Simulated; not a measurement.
# HfO2: convergence and level of theory in optics

How far do the settings move the optical read-outs of HfO2? The cell comes from an older database entry, whose edges can differ from later determinations, mostly by under a per cent.

Program: an electronic-structure code. Level of theory: DFT, PBE, plane-wave PAW, default files, scalar-relativistic, independent-particle optical response without local fields. Results are calculated unless marked as measured.

## 1. Set-up

Symmetry: P2_1/c, No. 14, monoclinic system. Conventional cell: a = 5.118 Å, b = 5.186 Å, c = 5.284 Å, α = 90.00°, β = 99.35°, γ = 90.00°. Nearest to Hf lie 7 O at 2.03 to 2.25 Å. Nearest to O lie 3 Hf at 2.03 to 2.12 Å. Nearest to O lie 4 Hf at 2.14 to 2.25 Å. Farther neighbours and most contacts between anions are not listed.

## 2. Spectrum

The spectrum is a sum over vertical transitions between filled and empty bands at the fixed density, so many empty bands are needed.

File input.yaml:

```yaml
crystal:
  lattice:
    - [5.118, 0.0, 0.0]
    - [0.0, 5.1857, 0.0]
    - [-0.8586630598, 0.0, 5.2138671406]
  atoms:
    - { symbol: Hf, position: [0.2755, 0.4603, 0.708] }
    - { symbol: Hf, position: [0.7245, 0.9603, 0.792] }
    - { symbol: Hf, position: [0.7245, 0.5397, 0.292] }
    - { symbol: Hf, position: [0.2755, 0.0397, 0.208] }
    - { symbol: O, position: [0.0742, 0.1684, 0.8467] }
    - { symbol: O, position: [0.9258, 0.6684, 0.6533] }
    - { symbol: O, position: [0.9258, 0.8316, 0.1533] }
    - { symbol: O, position: [0.0742, 0.3316, 0.3467] }
    - { symbol: O, position: [0.4487, 0.7419, 0.9801] }
    - { symbol: O, position: [0.5513, 0.2419, 0.5199] }
    - { symbol: O, position: [0.5513, 0.2581, 0.0199] }
    - { symbol: O, position: [0.4487, 0.7581, 0.4801] }
kpoints:
  mp_grid: { grid: [5, 5, 5] }
scf:
  occupations: { method: fixed }
hamiltonian:
  xc: pbe
  pseudopotentials: { kind: paw }
output:
  optics:
    e_range: [0, 14]
    de: 0.05
    sigma: 0.15
    nscf_kmesh: { grid: [4, 4, 4] }
    bands: { spectra_wanted_up_to: 14 }
```

Run with:

```console
> dft run input.yaml --threads 4 --pin off --max-ram 8192MiB --backend cpu --events-out ev --progress --plain --runs-dir out
```

Numbers of over 12 decimals in the logs are rounded to 6 here.

The log of the run:

```text
[...]
Crystal: 12 atoms, lattice volume = 138.378 Å³
Basis set: ecut = 420 eV, 2699 PW (Γ)
Bands: 92, of which v1, the nominal top of the filled ones, is band 76 counted from 1 (75 counted from 0)
[...]
Space group: P21/c (ITA 14), of the structure as read, at distance tolerance 5.2e-5 Å
k-points: 39 of 125
[...]
preconditioner: auto → Resta (q_TF=auto, 2.771 Å⁻¹)  ε∞=5.3  [insulator: Δε(μ)=4.219 eV  Ē_g=18.211 eV  n_scr=52 (ndim 8)  ℏωp=37.9 eV  f_vac=0.076  ε∞_Penn≈5.3]
[...]
SCF 1 converged in 12 iterations: F = -67446.631388 eV  dr2 = 6.18e-12
[...]
SCF converged after 12 iterations
Free energy (F): -67446.631388 eV
[...]
Fermi energy:    14.121274 eV
[...]
(head of the table of spectra)
# eps_inf(xx yy zz) = 5.143816 5.162306 4.868211
# eps_inf_bands = all
# eps_inf_summed_bands(xx yy zz) = 4.957857 4.982014 4.688829
# eps_inf_completed(xx yy zz) = 5.143816 5.162306 4.868211
# k_sum = mesh_cells
# eps2_relative_error = 0.0010
# eps_inf_relative_error = 0.0040
# f_sum_n_eff(xx yy zz) = 66.356512 66.763465 66.814410 of n_electrons = 152.000000
# f_sum_n_eff_momentum_only(xx yy zz) = 60.012576 60.345744 60.466058
# n_bands = 126
# n_bands_set_by = photon_energy
# valid_up_to_ev = 22.880484
# evaluated_top_ev = 85.600000
# all_electron_strengths = true
# band_completion = completed
# lanczos_steps = 9
# wanted_up_to_ev = 14.000000
# change_inside_cells = 0.0013 (estimated)
```

Wall time 2.2 min (4 threads of Arm Neoverse V2, shared host); peak memory 2.9 GiB; 7.5 min of CPU time.

Read-outs, printed or worked out from the files:

```
electronic dielectric constant ε∞, mean over x, y and z (by symmetry where fewer were run) : 5.058
absorption onset, first axis (α over 10⁴ cm⁻¹, or the direct gap if that lies higher)      : 4.617 eV
main peak of Im epsilon, first axis                                                        : 7.311 eV
least direct gap on the mesh                                                               : 4.247 eV
bands summed                                                                               : 126
spectra valid up to                                                                        : 22.88 eV
program's estimate of the k-sum error in Im epsilon                                        : 0.1 %
electrons in the f-sum                                                                     : 66.36
```

The Im ε has structure finer than the step of the table below, so its rows give means over 0.5 eV, whole bins alone (the curve runs from 0 to 14 eV). Peaks (eV: height): E ∥ x 5.90: 6.60, 7.30: 7.05, 9.80: 6.92; E ∥ y 7.60: 6.93, 9.05: 7.23; E ∥ z 9.65: 9.23.

The Im ε by photon energy; means over each step:

```
photon energy (eV)   E ∥ x   E ∥ y   E ∥ z
               3.5       0       0       0
               4.0  2.1e-4  0.0550  1.4e-4
               4.5  0.0803   0.657  0.0310
               5.0    1.17    1.35   0.480
               5.5    4.40    4.09    1.95
               6.0    6.09    5.28    4.28
               6.5    5.37    5.36    4.81
               7.0    6.54    5.75    4.63
               7.5    6.65    6.60    5.23
               8.0    6.11    6.23    5.44
               8.5    5.89    6.46    6.43
               9.0    6.47    7.10    8.04
               9.5    6.35    6.79    9.00
              10.0    6.69    6.80    8.48
              10.5    6.20    6.13    6.92
              11.0    4.83    4.51    5.25
              11.5    3.84    3.32    3.48
              12.0    2.98    3.02    2.72
              12.5    2.40    2.46    2.04
              13.0    1.83    2.02    1.52
              13.5    1.59    1.84    1.34
```

## 3. Functional LDA

Another local or semilocal functional on the same cell shows how much of the result is the choice of functional.

This step: DFT, LDA, plane-wave PAW, default files, scalar-relativistic, independent-particle optical response without local fields.

input.yaml, as its differences from that of step 2:

```diff
@@ -23,3 +23,3 @@
 hamiltonian:
-  xc: pbe
+  xc: lda
   pseudopotentials: { kind: paw }
```

The log of the run:

```text
[...]
Crystal: 12 atoms, lattice volume = 138.378 Å³
Basis set: ecut = 420 eV, 2699 PW (Γ)
Bands: 92, of which v1, the nominal top of the filled ones, is band 76 counted from 1 (75 counted from 0)
[...]
k-points: 39 of 125
[...]
SCF 1 converged in 13 iterations: F = -66372.527122 eV  dr2 = 8.86e-13
[...]
SCF converged after 13 iterations
Free energy (F): -66372.527122 eV
[...]
Fermi energy:    13.718578 eV
[...]
(head of the table of spectra)
# eps_inf(xx yy zz) = 5.328552 5.348689 5.027045
# eps_inf_bands = all
# eps_inf_summed_bands(xx yy zz) = 5.149587 5.175128 4.854488
# eps_inf_completed(xx yy zz) = 5.328552 5.348689 5.027045
# k_sum = mesh_cells
# eps2_relative_error = 0.0010
# eps_inf_relative_error = 0.0040
# f_sum_n_eff(xx yy zz) = 66.957079 67.352643 67.417676 of n_electrons = 152.000000
# f_sum_n_eff_momentum_only(xx yy zz) = 60.753002 61.060308 61.200261
# n_bands = 127
# n_bands_set_by = photon_energy
# valid_up_to_ev = 23.054126
# evaluated_top_ev = 85.900000
# all_electron_strengths = true
# band_completion = completed
# lanczos_steps = 9
# wanted_up_to_ev = 14.000000
# change_inside_cells = 0.0014 (estimated)
```

Elapsed: 2.3 min, on 4 threads; peak memory 2.9 GiB.

This step gave:

- electronic dielectric constant ε∞, mean over x, y and z (by symmetry where fewer were run): 5.235
- absorption onset, first axis (α over 10⁴ cm⁻¹, or the direct gap if that lies higher): 4.427 eV
- main peak of Im epsilon, first axis: 7.174 eV
- least direct gap on the mesh: 4.059 eV
- bands summed: 127
- spectra valid up to: 23.05 eV
- electrons in the f-sum: 66.96

The Im ε, E ∥ x has structure finer than the step of the table below, so its rows give means over 0.5 eV, whole bins alone (the curve runs from 0 to 14 eV). Peaks (eV: height): base run 5.90: 6.60, 7.30: 7.05, 9.80: 6.92; functional LDA 5.75: 6.89, 7.15: 7.22, 9.75: 6.84.

The runs together, line E ∥ x. Table of Im ε, E ∥ x by photon energy; means over each step:

```csv
photon energy (eV),base run,functional LDA
3.5,0,0
4.0,2.1e-4,0.00342
4.5,0.0803,0.327
5.0,1.17,2.13
5.5,4.40,5.78
6.0,6.09,6.04
6.5,5.37,5.65
7.0,6.54,7.02
7.5,6.65,6.55
8.0,6.11,6.17
8.5,5.89,5.98
9.0,6.47,6.49
9.5,6.35,6.40
10.0,6.69,6.64
10.5,6.20,6.08
11.0,4.83,4.70
11.5,3.84,3.76
12.0,2.98,2.95
12.5,2.40,2.39
13.0,1.83,1.87
13.5,1.59,1.67
```

ε∞ goes from 5.06 to 5.23, the least direct gap goes from 4.25 to 4.06 eV, the onset goes from 4.62 to 4.43 eV and the main peak goes from 7.31 to 7.17 eV, at about the same cost.

## 4. Functional r2SCAN

r2SCAN is a meta-GGA; through the kinetic-energy density it tends to open gaps somewhat over a GGA.

This step: DFT, r2SCAN, plane-wave PAW, default files, scalar-relativistic, independent-particle optical response without local fields.

input.yaml, as its differences from that of step 3:

```diff
@@ -23,3 +23,3 @@
 hamiltonian:
-  xc: lda
+  xc: r2scan
   pseudopotentials: { kind: paw }
```

The log of the run:

```text
[...]
Crystal: 12 atoms, lattice volume = 138.378 Å³
Basis set: ecut = 500 eV, 3541 PW (Γ), exchange–correlation on 160×160×160 points (64 copies of the dense FFT grid, shifted against one another)
Bands: 92, of which v1, the nominal top of the filled ones, is band 76 counted from 1 (75 counted from 0)
[...]
k-points: 39 of 125
[...]
SCF 1 converged in 12 iterations: F = -67505.709969 eV  dr2 = 1.68e-12
[...]
SCF converged after 12 iterations
Free energy (F): -67505.709969 eV
[...]
Fermi energy:    13.733653 eV
[...]
(head of the table of spectra)
# eps_inf(xx yy zz) = 4.686481 4.701378 4.455678
# eps_inf_bands = all
# eps_inf_summed_bands(xx yy zz) = 4.500459 4.521221 4.276153
# eps_inf_completed(xx yy zz) = 4.686481 4.701378 4.455678
# k_sum = mesh_cells
# eps2_relative_error = 0.0010
# eps_inf_relative_error = 0.0040
# f_sum_n_eff(xx yy zz) = 68.439995 68.882495 68.932985 of n_electrons = 152.000000
# f_sum_n_eff_momentum_only(xx yy zz) = 57.480158 57.816336 57.929518
# n_bands = 126
# n_bands_set_by = photon_energy
# valid_up_to_ev = 23.986078
# evaluated_top_ev = 88.400000
# all_electron_strengths = true
# band_completion = completed
# lanczos_steps = 10
# wanted_up_to_ev = 14.000000
# change_inside_cells = 0.0014 (estimated)
```

Elapsed: 4 min, on 4 threads; peak memory 3.4 GiB.

Read-outs, printed or worked out from the files:

- electronic dielectric constant ε∞, mean over x, y and z (by symmetry where fewer were run): 4.615
- absorption onset, first axis (α over 10⁴ cm⁻¹, or the direct gap if that lies higher): 5.129 eV
- main peak of Im epsilon, first axis: 10.42 eV
- least direct gap on the mesh: 4.753 eV
- bands summed: 126
- spectra valid up to: 23.99 eV
- electrons in the f-sum: 68.44

The runs together, line E ∥ x. Table of Im ε, E ∥ x by photon energy; read off at these points:

| photon energy (eV) | base run | functional r2SCAN |
| --- | --- | --- |
| 4.000 | 7.5e-6 | 0 |
| 4.250 | 0.00176 | 0 |
| 4.500 | 0.0381 | 0 |
| 4.750 | 0.329 | 0.00140 |
| 5.000 | 1.20 | 0.0295 |
| 5.250 | 2.17 | 0.263 |
| 5.500 | 4.75 | 0.991 |
| 5.750 | 5.90 | 1.68 |
| 5.900 | 6.60 | 2.88 |
| 6.000 | 6.36 | 3.89 |
| 6.250 | 5.51 | 5.06 |
| 6.500 | 5.18 | 5.80 |
| 6.750 | 5.70 | 4.99 |
| 7.000 | 6.70 | 4.73 |
| 7.250 | 7.02 | 5.01 |
| 7.300 | 7.05 | 5.16 |
| 7.500 | 6.69 | 5.87 |
| 7.750 | 6.20 | 6.18 |
| 8.000 | 6.12 | 6.26 |
| 8.250 | 5.97 | 5.67 |
| 8.500 | 5.82 | 5.62 |
| 8.750 | 6.08 | 5.54 |
| 9.000 | 6.64 | 5.42 |
| 9.050 | 6.66 | 5.35 |
| 9.250 | 6.30 | 5.38 |
| 9.500 | 6.18 | 6.04 |
| 9.750 | 6.88 | 6.18 |
| 9.800 | 6.92 | 6.06 |
| 10.000 | 6.67 | 5.71 |
| 10.250 | 6.46 | 6.20 |
| 10.400 | 6.38 | 6.52 |
| 10.500 | 6.32 | 6.44 |
| 10.750 | 5.58 | 6.11 |
| 11.000 | 4.72 | 6.04 |
| 11.250 | 4.37 | 5.71 |
| 11.500 | 3.80 | 4.85 |
| 11.750 | 3.43 | 4.37 |
| 12.000 | 2.94 | 3.96 |
| 12.250 | 2.65 | 3.44 |
| 12.500 | 2.40 | 3.11 |
| 12.750 | 2.10 | 2.66 |
| 13.000 | 1.78 | 2.48 |
| 13.250 | 1.65 | 2.16 |
| 13.500 | 1.58 | 1.93 |
| 13.750 | 1.57 | 1.63 |
| 14.000 | 1.47 | 1.47 |

ε∞ goes from 5.06 to 4.61, the least direct gap goes from 4.25 to 4.75 eV, the onset goes from 4.62 to 5.13 eV and the main peak, at 7.31 eV before, now lies at 10.4 eV, at 1.8 times the base run's time.

## 5. Static response with local fields, r2SCAN

Perturbation theory gives the static response with local fields and the functional's kernel, and it needs no empty bands.

This step: DFT, r2SCAN, plane-wave PAW, default files, scalar-relativistic, static field response by perturbation theory with local fields.

input.yaml, as its differences from that of step 4:

```diff
@@ -25,8 +25,2 @@
   pseudopotentials: { kind: paw }
-output:
-  optics:
-    e_range: [0, 14]
-    de: 0.05
-    sigma: 0.15
-    nscf_kmesh: { grid: [4, 4, 4] }
-    bands: { spectra_wanted_up_to: 14 }
+dielectric: {}
```

The log of the run:

```text
[...]
Crystal: 12 atoms, lattice volume = 138.378 Å³
Basis set: ecut = 500 eV, 3541 PW (Γ), exchange–correlation on 160×160×160 points (64 copies of the dense FFT grid, shifted against one another)
Bands: 92, of which v1, the nominal top of the filled ones, is band 76 counted from 1 (75 counted from 0)
[...]
k-points: 63 of 125 (irreducible under 1 space group operation, time reversal used)
[...]
SCF 1 converged in 11 iterations: F = -67505.709969 eV  dr2 = 6.86e-12
[...]
DFPT response loops at Γ: preconditioner auto → none (the input reference at scf.mixing.eps_inf says where Resta's filter doesn't serve); β = 0.50; Broyden in place of MSR1
[...]
Bands: 77, of which v1, the nominal top of the filled ones, is band 76 counted from 1 (75 counted from 0)
k-points: 54 of 216
[...]
SCF 1 converged in 6 iterations: F = -67505.371836 eV  dr2 = 5.81e-9
[...]
SCF converged after 11 iterations
Free energy (F): -67505.709969 eV
[...]
Fermi energy:    13.733653 eV
[...]
ε∞ (high-frequency dielectric tensor):
[...]
solved inside a basis spanned on kpoints, on 6×6×6 k-points, taken by the longest dipole's decay: ε∞ is read to err by 1.7e-2, Z* by 1.5e-1 e (field_mesh: kpoints solves on kpoints); Z* is corrected for what the basis lacks
```

It took 7.6 min on 4 threads; peak memory 4.8 GiB; 30 min of CPU time.

This step gave:

| Property | Result |
| --- | --- |
| electronic dielectric constant ε∞, mean over x, y and z (by symmetry where fewer were run) | 4.537 |

ε∞ with local fields:

```
4.60 0.00 0.13
0.00 4.64 0.00
0.13 0.00 4.38
```

Diagonal elements. Born, by row:

| atom | Z*xx (e) | Z*yy (e) | Z*zz (e) |
| --- | --- | --- | --- |
| Hf1 | 5.276 | 5.322 | 4.851 |
| Hf2 | 5.276 | 5.322 | 4.851 |
| Hf3 | 5.276 | 5.322 | 4.851 |
| Hf4 | 5.276 | 5.322 | 4.851 |
| O5 | -2.898 | -2.59 | -2.294 |
| O6 | -2.898 | -2.59 | -2.294 |
| O7 | -2.898 | -2.59 | -2.294 |
| O8 | -2.898 | -2.59 | -2.294 |
| O9 | -2.378 | -2.732 | -2.557 |
| O10 | -2.378 | -2.732 | -2.557 |
| O11 | -2.378 | -2.732 | -2.557 |
| O12 | -2.378 | -2.732 | -2.557 |

The principal values of the ε∞ with local fields are 4.32, 4.64 and 4.66.

## 6. Cost and result

Missteps, static runs and runs along another axis are left out of this table.

Times are for 4 threads of Arm Neoverse V2, shared host. Results by setting:

| no. | run | main peak of Im epsilon, first axis (eV) | electronic dielectric constant ε∞, mean over x, y and z (by symmetry where fewer were run) | least direct gap on the mesh (eV) | absorption onset, first axis (α over 10⁴ cm⁻¹, or the direct gap if that lies higher) (eV) | time | memory (GiB) |
| --- | --- | --- | --- | --- | --- | --- | --- |
| 1 | spectrum | 7.311 | 5.058 | 4.247 | 4.617 | 2.2 min | 2.9 |
| 2 | functional LDA | 7.174 | 5.235 | 4.059 | 4.427 | 2.3 min | 2.9 |
| 3 | functional r2SCAN | 10.42 | 4.615 | 4.753 | 5.129 | 4 min | 3.4 |

## 7. Results

```
electronic dielectric constant ε∞, mean over x, y and z (by symmetry where fewer were run) (independent particles)                     : 5.06
absorption onset, first axis (α over 10⁴ cm⁻¹, or the direct gap if that lies higher)                                                  : 4.62 eV
main peak of Im epsilon, first axis                                                                                                    : 7.31 eV
electronic dielectric constant ε∞, mean over x, y and z (by symmetry where fewer were run) (static response with local fields, r2SCAN) : 4.54
```

What this shows: ε∞ moves most in “functional r2SCAN” (-9 %) and “functional LDA” (+3 %). The absorption coefficient passes 10⁴ cm⁻¹ at 4.62 eV, in the ultraviolet, so the visible is passed. In the base spectrum excitons and phonon-assisted transitions are missing, and so are local fields; PBE gaps are as a rule too small, which pulls the onset down and ε∞ up. In the base run ε includes the program's bounded estimate of what the bands above those summed add. Spin-orbit coupling is left out although heavy atoms are present.

[Logs are printed without paths, hosts, clocks, repeated set-up lines and the standing remarks that a program may print on its own settings, such as how far it seeks lower states.]

[Hosts, paths, dates, database ids (printed as entryN), source tags and the programs' standing remarks are cut or masked in the printed files.]
